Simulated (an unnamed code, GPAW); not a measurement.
**Polarisability and absorbance of two-dimensional Ga2SeS (model structure)**

Aim: how much light one layer of Ga2SeS (model structure) absorbs, and at which energies. The structure is a model built here, which may or may not match a known phase. The cell is first relaxed with the unnamed code.

Method: DFT, PBE, plane-wave PAW (GPAW data sets), scalar-relativistic, RPA, optical limit, in GPAW 26.7.0.

Report form: the programs' logs are mostly left out.

## (1) Set-up

The cell holds 4 atoms: 1 Se, 2 Ga and 1 S. Cell: a = 3.669 Å, b = 3.669 Å, c = 33.025 Å, α = 90.0°, β = 90.0°, γ = 60.0°. The Se of the upper face replaced by S in a single layer of GaSe. Vacuum lies along c. The height across the vacuum is the one that the program set for its solve, not the one typed.

## (2) Relaxation

Spectra hang on bond lengths, so the cell is first brought to its minimum.

This step: DFT, PBE, plane-wave PAW, default files, scalar-relativistic, relaxation (unnamed code).

input.yaml reads:

```yaml
crystal:
  lattice:
    - [3.6689089687, -2.9e-09, 0.0]
    - [1.8344544869, 3.1773683697, 0.0]
    - [0.0, 0.0, 20.74487116]
  atoms:
    - { symbol: Se, position: [0.6666666667, 0.6666666667, 0.38882735] }
    - { symbol: Ga, position: [0.0, 0.0, 0.44290587] }
    - { symbol: Ga, position: [0.0, 0.0, 0.5570461] }
    - { symbol: S, position: [0.6666666667, 0.6666666667, 0.61117265] }
  periodic: [true, true, false]
kpoints:
  mp_grid: { grid: [7, 7, 1] }
scf:
  occupations: { method: fermi_dirac, width: 0.05 }
hamiltonian:
  xc: pbe
output:
  forces: true
  stress: true
relax:
  f_tol: 0.02
  max_steps: 50
  cell: {}
```

The run is started by

```console
> dft run input.yaml --threads 1 --pin off --max-ram 4096MiB --backend cpu --events-out ev --progress --plain --runs-dir out
```

It took 33 s on 1 thread of Arm Neoverse V2, shared host; peak memory 0.5 GiB.

With the open boundary the program solves in a cell lengthened to 33.0 Å along the normal; volumes below are of that cell.

Relaxation path:

```csv
step,energy less that of the first step (eV),largest force component (eV/Å),volume (Å³)
1,0.0000,1.2130,384.99
2,-0.1188,0.2130,391.89
3,-0.1231,0.0492,395.18
4,-0.1235,0.0050,396.25
5*,-0.1240,0.0049,396.25
```

Relaxation steps marked * repeat the geometry before them on a plane-wave basis chosen anew for their cell, so energy and pressure can jump there.

Forces are held to the 6 operations that the run works with; a distortion that breaks them can't arise in this run.

```csv
cell as run,before,after,change
a (Å),3.669,3.722,+1.5 %
b (Å),3.669,3.722,+1.5 %
```

The atoms that moved most (Å, along periodic axes as changes of fractional coordinates times the final cell, across vacuum about the mean position):

```csv
atom,dx,dy,dz,length
Se1,0.000,0.000,-0.099,0.099
Ga3,0.000,0.000,0.095,0.095
S4,0.000,0.000,0.012,0.012
Ga2,0.000,0.000,-0.008,0.008
```

The relaxed structure:

```xyz
4
Lattice="3.7222 0.0000 0.0000 1.8611 3.2235 0.0000 0.0000 0.0000 33.0250" Properties=species:S:1:pos:R:3
Se    3.7222    2.1490    7.9673
Ga    0.0000    0.0000    9.1799
Ga    0.0000    0.0000   11.6504
S     3.7222    2.1490   12.6912
```

The relaxation ends with a largest force component of 0.0049 eV/Å.

## (3) Ground state

The self-consistent density comes first; it also tells whether there is a gap, which decides the occupations and the need for a Drude term.

This step: DFT, PBE, plane-wave PAW (GPAW data sets), scalar-relativistic, ground state (GPAW 26.7.0).

The cell differs from the one that the last finished run ended in (c 33.025 → 20.745 Å).

gs.py reads:

```python
from ase import Atoms
from ase.dft.bandgap import bandgap
from gpaw import GPAW, PW, FermiDirac

atoms = Atoms(['Se', 'Ga', 'Ga', 'S'],
              cell=[[3.722175888718, -0.000000002972, 0.000000000000],
                    [1.861087946933, 3.223498875498, 0.000000000000],
                    [0.000000000000, 0.000000000000, 20.744871160000]],
              scaled_positions=[[0.666666666667, 0.666666666667, 0.386144436000],
                                [1.000000000000, 1.000000000000, 0.444594312800],
                                [1.000000000000, 1.000000000000, 0.563685269900],
                                [0.666666666667, 0.666666666667, 0.613855564000]],
              pbc=[True, True, False])
atoms.calc = GPAW(mode=PW(450), xc='PBE', kpts={'size': (7, 7, 1), 'gamma': True},
                  occupations=FermiDirac(0.05), maxiter=150, txt='gs.txt')
print('energy (eV)', atoms.get_potential_energy())
print('Fermi level (eV)', atoms.calc.get_fermi_level())
print('valence electrons', atoms.calc.get_number_of_electrons())
print('gap (eV)', bandgap(atoms.calc, output=None)[0])
print('direct gap (eV)', bandgap(atoms.calc, direct=True, output=None)[0])
atoms.calc.write('gs.gpw')
```

The run is started by

```console
> OMP_NUM_THREADS=1 python gs.py
```

This step gave:

- energy: -15.85 eV
- Fermi energy: -1.306 eV
- gap on the k-mesh: 2.032 eV
- direct gap on the mesh: 2.144 eV
- electrons: 18

There is a gap, 2.03 eV on this mesh (points off the mesh can give less), so no carriers' term is needed.

## (4) Bands for the response

At the fixed density, many empty bands are solved on the mesh of the response, since the spectrum sums over them.

This step: DFT, PBE, plane-wave PAW (GPAW data sets), scalar-relativistic, bands at fixed density (GPAW 26.7.0).

nscf.py reads:

```python
from ase.dft.bandgap import bandgap
from gpaw import GPAW, FermiDirac

calc = GPAW('gs.gpw').fixed_density(kpts={'size': (24, 24, 1), 'gamma': True}, nbands=59, convergence={'bands': 53},
                                    occupations=FermiDirac(0.001), txt='nscf.txt')
print('gap (eV)', bandgap(calc, output=None)[0])
print('direct gap (eV)', bandgap(calc, direct=True, output=None)[0])
print('top band over the Fermi level (eV)', min(calc.get_eigenvalues(kpt=k)[52] for k in range(len(calc.get_ibz_k_points()))) - calc.get_fermi_level())
calc.write('full.gpw', mode='all')
```

The run is started by

```console
> OMP_NUM_THREADS=1 python nscf.py
```

Numbers from this step:

| Property | Result |
| --- | --- |
| gap on the k-mesh | 2.027 eV |

## (5) Dielectric function, RPA

Local fields let the induced charge screen the field inside the cell, which as a rule lowers ε, most along directions where the density is uneven.

This step: DFT, PBE, plane-wave PAW (GPAW data sets), scalar-relativistic, RPA, optical limit (GPAW 26.7.0).

df.py reads:

```python
from gpaw.response.df import DielectricFunction

df = DielectricFunction('full.gpw', frequencies={'type': 'nonlinear', 'domega0': 0.03, 'omega2': 8},
                        ecut=50,
                        eta=0.2,
                        nbands=53,
                        truncation='2D',
                        txt='df.txt')
for direction in ['x', 'z']:
    df.get_polarizability(xc='RPA', direction=direction, filename=f'df_{direction}.csv')
```

The run is started by

```console
> OMP_NUM_THREADS=1 python df.py
```

Numbers from this step:

| Quantity | Value |
| --- | --- |
| static polarisability along x | 3.736 Å |
| strongest absorbance peak | 4.784 eV |
| peak absorbance | 19.52 % |

Some rows of df_x.csv (energy; Re and Im without local fields; Re and Im with them):

```text
0.000000, 4.351169, 0.000000, 3.736006, 0.000000
0.460735, 4.393209, 0.037371, 3.771104, 0.031209
0.943989, 4.535453, 0.083790, 3.889947, 0.070075
1.451455, 4.826118, 0.155501, 4.133389, 0.130681
1.984998, 5.393540, 0.326214, 4.612199, 0.280320
2.546682, 6.169540, 0.944498, 5.214110, 0.839070
3.138794, 7.392702, 2.390116, 6.186199, 1.958672
3.763875, 8.080895, 5.171206, 6.676007, 4.084913
4.424758, 3.977458, 9.181692, 3.541004, 7.667701
5.124608, -0.742827, 8.373981, -0.046088, 7.104497
5.866977, -1.456765, 5.191886, -1.022717, 4.350943
6.655862, -1.918283, 4.648257, -1.291685, 4.075105
7.495775, -2.748581, 3.426907, -1.945029, 3.174679
8.391833, -2.278557, 2.074403, -1.809110, 1.989991
9.349861, -1.831081, 1.373809, -1.496876, 1.283093
10.376517, -1.687454, 1.088470, -1.321355, 1.159677
11.479449, -1.381670, 0.687551, -1.124587, 0.751229
12.667487, -1.162925, 0.456726, -1.032766, 0.554486
13.950874, -0.897883, 0.322731, -0.814275, 0.350315
15.341572, -0.780179, 0.289504, -0.630351, 0.294189
16.853625, -0.647897, 0.209691, -0.519474, 0.257420
```

Values under the direct gap are tails of Lorentzian lines. The absorbance of the free sheet, E ∥ x by photon energy; read off at these points:

```csv
photon energy (eV),"absorbance of the free sheet, E ∥ x (%)"
0.00,0
0.50,0.0108
1.00,0.0480
1.50,0.132
2.00,0.366
2.50,1.25
3.00,2.80
3.50,6.40
4.00,12.7
4.50,17.5
4.79,19.5
5.00,18.6
5.50,16.0
6.00,13.8
6.50,14.9
7.00,14.0
7.50,13.1
8.00,10.4
8.50,9.36
9.00,7.95
9.50,7.02
10.00,7.36
10.50,6.94
11.00,5.59
11.50,5.18
12.00,5.13
12.50,4.61
13.00,3.82
13.50,3.34
14.00,2.97
14.50,2.79
15.00,2.87
15.50,2.75
16.00,2.76
16.50,2.72
17.00,2.73
17.50,2.44
```

Values under the direct gap are tails of Lorentzian lines. Im polarisability per area against photon energy; read off at these points:

```csv
photon energy (eV),E ∥ x (Å),E ∥ z (Å)
0.00,0,0
0.50,0.0340,7.2e-4
1.00,0.0754,0.00155
1.50,0.139,0.00273
2.00,0.289,0.00608
2.50,0.799,0.0141
3.00,1.51,0.0185
3.50,3.09,0.0251
4.00,5.76,0.0320
4.50,7.53,0.0407
4.75,8.11,0.0503
5.00,7.30,0.0696
5.50,5.47,0.0817
6.00,4.20,0.0817
6.50,4.26,0.0922
7.00,3.69,0.0914
7.50,3.17,0.0847
8.00,2.29,0.104
8.50,1.92,0.128
9.00,1.51,0.164
9.50,1.25,0.226
10.00,1.25,0.308
10.50,1.12,0.246
11.00,0.847,0.218
11.50,0.748,0.271
12.00,0.709,0.356
12.50,0.608,0.398
13.00,0.480,0.446
13.50,0.403,0.582
14.00,0.343,0.649
14.50,0.311,0.789
15.00,0.309,0.950
15.50,0.287,1.11
16.00,0.278,1.23
16.50,0.266,1.17
17.00,0.259,1.43
17.07,0.258,1.43
17.50,0.225,1.34
```

The Re polarisability per area by photon energy:

```csv
photon energy (eV),E ∥ x (Å),E ∥ z (Å)
0.0,3.74,0.501
0.5,3.78,0.502
1.0,3.91,0.505
1.5,4.17,0.510
2.0,4.63,0.519
2.5,5.17,0.524
3.0,6.03,0.531
3.5,6.49,0.540
4.0,6.74,0.549
4.5,3.27,0.564
5.0,0.457,0.581
5.5,-1.08,0.573
6.0,-0.859,0.561
6.5,-1.01,0.573
7.0,-1.51,0.581
7.5,-1.95,0.607
8.0,-1.95,0.634
8.5,-1.79,0.666
9.0,-1.68,0.704
9.5,-1.42,0.719
10.0,-1.22,0.688
10.5,-1.33,0.624
11.0,-1.28,0.698
11.5,-1.12,0.773
12.0,-1.02,0.798
12.5,-1.07,0.801
13.0,-0.977,0.841
13.5,-0.889,0.890
14.0,-0.805,0.857
14.5,-0.716,0.878
15.0,-0.650,0.849
15.5,-0.615,0.681
16.0,-0.568,0.513
16.5,-0.545,0.428
17.0,-0.517,0.215
17.5,-0.498,-0.149
```

The absorbance of the free sheet, E ∥ x has its highest peak at 4.79 eV. 

## (6) Outcome

```json
{
 "static polarisability along x": "3.74 Å",
 "strongest absorbance peak": "4.78 eV",
 "peak absorbance": "19.5 %"
}
```

**Reading.** At this level (PBE, RPA) the Ga2SeS sheet has a static in-plane polarisability of 3.74 Å and absorbs 0.7 % of green light at normal incidence. In the base run the highest peak of the absorbance is 19.5 % of normally incident light, at 4.78 eV (E ∥ x, up to 18 eV). On the mesh the gap is 2.03 eV and the least direct gap 2.14 eV, so on this mesh the band edges lie at different points. Excitons and phonon-assisted transitions are missing; PBE gaps are as a rule too small, which pulls the onset down and the polarisability up. The sum runs over mesh points, so small or evenly spaced maxima can still be ripples of the mesh. The curves end at 18 eV, about where the summed bands run out. GPAW gives the polarisability directly, with the Coulomb interaction cut off across the sheet.

[Machine, clock and banner lines and Python warnings are left out of the logs.]

[Logs are printed without paths, hosts, clocks, repeated set-up lines and the standing remarks that a program may print on its own settings, such as how far it seeks lower states.]

[Hosts, paths, dates, database ids (printed as entryN), source tags and the programs' standing remarks are cut or masked in the printed files.]
